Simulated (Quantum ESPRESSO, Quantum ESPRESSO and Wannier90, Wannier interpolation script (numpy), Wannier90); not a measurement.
## Te2Pt: Hall response under strain

How sensitive is the Hall response of Te2Pt to the lattice?

Main program and level: Quantum ESPRESSO and Wannier90; PBE, plane waves, spinors with spin–orbit coupling; Wannier interpolation.

Report form: the programs' logs are mostly left out.

The database entry behind the starting cell differs from later determinations by our own check (about 0.4 % short, ideal inner coordinate), so it need not match the best structure at ambient conditions.

### 1. The starting structure

It takes space group P-3m1 (No. 164, trigonal). The conventional cell has a = 4.010 Å, b = 4.010 Å, c = 5.201 Å, α = 90.00°, β = 90.00°, γ = 120.00°. Nearest to Te lie 3 Pt at 2.66 Å. Nearest to Pt lie 6 Te at 2.66 Å. Farther neighbours and most contacts between anions are not listed.

The cell is taken from the Crystallography Open Database. 

### 2. The state with spin–orbit coupling, Quantum ESPRESSO

Without spin–orbit coupling the spin Hall conductivity of a non-magnetic crystal vanishes, so the run uses two-component states. It also sets the energy scale for the windows of the Wannier step.

The input, scf.in:

```
&control
  calculation = 'scf', prefix = 'w', outdir = './tmp', pseudo_dir = './pseudo'
/
&system
  ibrav = 0, nat = 3, ntyp = 2
  ecutwfc = 71
  occupations = 'smearing', smearing = 'fd', degauss = 0.003675
  nbnd = 59
  noncolin = .true., lspinorb = .true.
/
&electrons
  conv_thr = 1e-09, mixing_beta = 0.4, mixing_mode = 'plain', electron_maxstep = 100
/
CELL_PARAMETERS angstrom
 4.01000000 0.00000000 0.00000000
 -2.00500000 3.47276187 0.00000000
 0.00000000 0.00000000 5.20100000
ATOMIC_SPECIES
 Te 1.0 Te.upf
 Pt 1.0 Pt.upf
ATOMIC_POSITIONS crystal
 Te 0.33333333 0.66666667 0.25000000
 Te 0.66666667 0.33333333 0.75000000
 Pt 0.00000000 0.00000000 0.00000000
K_POINTS automatic
 6 6 4 0 0 0
```

Launch:

```bash
$ OMP_NUM_THREADS=1 mpirun -n 8 pw.x -nk 8 -in scf.in > scf.out
```

Wall time 37 s (8 MPI ranks of Arm Neoverse V2, shared host); 4.9 min of CPU time.

Numbers from this step:

```yaml
fermi_energy: 14.51 eV
```

The run, held to time reversal, converged; its Fermi energy lies at 14.51 eV on this program's zero.

### 3. Non-self-consistent run

This interface needs every point of a uniform mesh, without symmetry, and many empty states for the outer window.

The input, nscf.in:

```
&control
  calculation = 'nscf', prefix = 'w', outdir = './tmp', pseudo_dir = './pseudo', verbosity = 'low'
/
&system
  ibrav = 0, nat = 3, ntyp = 2
  ecutwfc = 71
  occupations = 'smearing', smearing = 'fd', degauss = 0.003675
  nbnd = 72
  noncolin = .true., lspinorb = .true.
  nosym = .true., noinv = .true.
/
&electrons
  conv_thr = 1e-09, mixing_beta = 0.4, mixing_mode = 'plain', electron_maxstep = 100, diago_full_acc = .true.
/
CELL_PARAMETERS angstrom
 4.01000000 0.00000000 0.00000000
 -2.00500000 3.47276187 0.00000000
 0.00000000 0.00000000 5.20100000
ATOMIC_SPECIES
 Te 1.0 Te.upf
 Pt 1.0 Pt.upf
ATOMIC_POSITIONS crystal
 Te 0.33333333 0.66666667 0.25000000
 Te 0.66666667 0.33333333 0.75000000
 Pt 0.00000000 0.00000000 0.00000000
K_POINTS crystal
48
 0.0000000000 0.0000000000 0.0000000000 0.02083333
 0.0000000000 0.0000000000 0.3333333333 0.02083333
 0.0000000000 0.0000000000 0.6666666667 0.02083333
 ... (the rest of the uniform mesh)
```

Launch:

```bash
$ OMP_NUM_THREADS=1 mpirun -n 8 pw.x -nk 8 -in nscf.in > nscf.out
```

It took 75 s on 8 MPI ranks.

### 4. The interface to Wannier90

Overlaps between neighbouring points give spreads and the position operator; the spin matrices serve the spin current.

The input, pw2wan.in:

```
&inputpp
  outdir = './tmp', prefix = 'w', seedname = 'w'
  write_mmn = .true., write_amn = .true., write_spn = .true., spn_formatted = .true.
/
```

Launch:

```bash
$ OMP_NUM_THREADS=1 mpirun -n 8 pw2wannier90.x -in pw2wan.in > pw2wannier90.out
```

Wall time 13 s (8 MPI ranks); 1.7 min of CPU time.

### 5. Wannier90

The subspace is chosen for smoothness across the zone with the frozen states kept; with no localisation steps the functions are the projections of the trial orbitals on that subspace.

The input, w.win:

```
num_wann = 28
num_bands = 44
exclude_bands = 1-28
dis_win_max = 24.57
dis_froz_max = 17.51
dis_num_iter = 100
dis_conv_tol = 1e-7
dis_mix_ratio = 0.8
num_iter = 0
conv_tol = 1e-6
conv_window = 4
num_print_cycles = 50
guiding_centres = true
spinors = true
spn_formatted = true
write_u_matrices = true
begin projections
f=0.333333,0.666667,0.250000:s;p
f=0.666667,0.333333,0.750000:s;p
f=0.000000,0.000000,0.000000:s;d
end projections
begin unit_cell_cart
ang
 4.01000000 0.00000000 0.00000000
 -2.00500000 3.47276187 0.00000000
 0.00000000 0.00000000 5.20100000
end unit_cell_cart
begin atoms_frac
Te 0.33333333 0.66666667 0.25000000
Te 0.66666667 0.33333333 0.75000000
Pt 0.00000000 0.00000000 0.00000000
end atoms_frac
mp_grid = 4 4 3
begin kpoints
 0.0000000000 0.0000000000 0.0000000000
 0.0000000000 0.0000000000 0.3333333333
 0.0000000000 0.0000000000 0.6666666667
 ... (the rest of the uniform mesh)
end kpoints
```

Launch:

```bash
$ OMP_NUM_THREADS=1 mpirun -n 8 wannier90.x w > wannier90.out
```

Read from the output:

| Quantity | Value |
| --- | --- |
| gauge-invariant spread | 40.33 Å² |
| diagonal spread | 2.728 Å² |
| off-diagonal spread | 18.55 Å² |
| total spread | 61.61 Å² |

Interpolated by postw90 (geninterp) along a path through the zone, the model misses the run's bands near the Fermi energy by 82 meV r.m.s. (327 meV at most).

### 6. Sums over the zone

Now the model is summed over the zone. Several meshes show the convergence; the finer ones use the symmetry of the state to skip equivalent points.

A script takes Wannier90's subspace and gauge as they are, with no iterations of its own, and reads the exact spin matrices. Pairs of states closer than 0.02 eV are damped in the spin and orbital sums (the key broadening serves the optics alone). Meshes are rounded to multiples of the Wannier mesh, and the results are averaged over the point group, which imposes its zeros and equalities. 

The input, berry.in:

```
seed = w
model = wannier90
reduce_mesh = true
fermi_energy = 14.50804
temperature = 300
threads = 8
electrons = 22
meshes = 28 28 21  60 60 45  88 88 66
outer_window = -0.08 24.57
frozen_window = -0.08 17.51
broadening = 0.2
```

Launch:

```bash
$ python berry.py berry.in
```

It took 18 s on 8 threads; peak memory 0.24 GiB.

The model misses the run's bands near the Fermi energy by more than 50 meV r.m.s. or 400 meV, so its sums are not taken as properties.

Numbers from this step:

```
least singular value of the projections            : 3.86e-11
miss along the path near the Fermi energy, r.m.s.  : 0.0816 eV
miss along the path near the Fermi energy, largest : 0.3272 eV
```

### 7. Self-consistent run, Quantum ESPRESSO

The cell is changed (axial strain -0.040, counted from the unstrained cell), and the chain is run anew.

The cell differs from the one that the last finished run ended in (a 4.010 → 4.093 Å, b 4.010 → 4.093 Å, c 5.201 → 4.993 Å).

Changes to scf.in since step 2:

```diff
@@ -14,5 +14,5 @@
 CELL_PARAMETERS angstrom
- 4.01000000 0.00000000 0.00000000
- -2.00500000 3.47276187 0.00000000
- 0.00000000 0.00000000 5.20100000
+ 4.09268911 0.00000000 0.00000000
+ -2.04634456 3.54437274 0.00000000
+ 0.00000000 0.00000000 4.99296000
 ATOMIC_SPECIES
```

Launch:

```bash
$ OMP_NUM_THREADS=1 mpirun -n 8 pw.x -nk 8 -in scf.in > scf.out
```

The job ended after 42 s (8 MPI ranks; 5.5 min of CPU time).

This step gave:

| Quantity | Value |
| --- | --- |
| Fermi energy | 14.49 eV |

The run, held to time reversal, converged; its Fermi energy lies at 14.49 eV on this program's zero.

### 8. Wannier90

Wannier90 is run for this member, with no localisation steps.

Changes to w.win since step 5:

```diff
@@ -3,4 +3,4 @@
 exclude_bands = 1-28
-dis_win_max = 24.57
-dis_froz_max = 17.51
+dis_win_max = 24.26
+dis_froz_max = 17.49
 dis_num_iter = 100
@@ -23,5 +23,5 @@
 ang
- 4.01000000 0.00000000 0.00000000
- -2.00500000 3.47276187 0.00000000
- 0.00000000 0.00000000 5.20100000
+ 4.09268911 0.00000000 0.00000000
+ -2.04634456 3.54437274 0.00000000
+ 0.00000000 0.00000000 4.99296000
 end unit_cell_cart
```

Launch:

```bash
$ OMP_NUM_THREADS=1 mpirun -n 8 wannier90.x w > wannier90.out
```

This step gave:

```yaml
gauge_invariant_spread: 40.45 Å²
diagonal_spread: 2.557 Å²
off_diagonal_spread: 18.50 Å²
total_spread: 61.51 Å²
```

Interpolated by postw90 (geninterp) along a path through the zone, the model misses the run's bands near the Fermi energy by 86 meV r.m.s. (338 meV at most).

### 9. Interpolation on dense meshes

The same sums are made on Wannier90's model.

The input, berry.in:

```
seed = w
model = wannier90
reduce_mesh = true
fermi_energy = 14.49470
temperature = 300
threads = 8
electrons = 22
meshes = 28 28 21  60 60 45  88 88 66
outer_window = -0.1 24.26
frozen_window = -0.1 17.49
broadening = 0.2
```

Launch:

```bash
$ python berry.py berry.in
```

Elapsed: 18 s, on 8 threads; peak memory 0.24 GiB.

The model misses the run's bands near the Fermi energy by more than 50 meV r.m.s. or 400 meV, so its sums are not taken as properties.

Numbers from this step:

| Item | Value |
| --- | --- |
| least singular value of the projections | 1.49e-10 |
| miss along the path near the Fermi energy, r.m.s. | 0.086 eV |
| miss along the path near the Fermi energy, largest | 0.3377 eV |

### 10. What came out

```json
{
  "comparison": "none obtained"
}
```

**Reading.** Fewer than two runs gave values that stand (unstrained: the model missed its limits, axial strain -0.040: the model missed its limits, axial strain -0.020: the model missed its limits, axial strain +0.010: the model missed its limits and axial strain +0.030: the model missed its limits), so the series gives no comparison.

[Logs and program files are shortened in this print: banners, set-up blocks, solver, clock and traceback lines can be left out without a mark of their own.]

[Logs are printed without paths, hosts, clocks, repeated set-up lines and the standing remarks that a program may print on its own settings, such as how far it seeks lower states.]

[Hosts, paths, dates, database ids (printed as entryN), source tags and the programs' standing remarks are cut or masked in the printed files.]

[Where a cell is said to come from a database of computed structures, the database is the Materials Project.]

[Lattice constants of own cells that a recipe calls measured were typed without a cited source.]

[This study's Quantum ESPRESSO runs used version 7.5.]
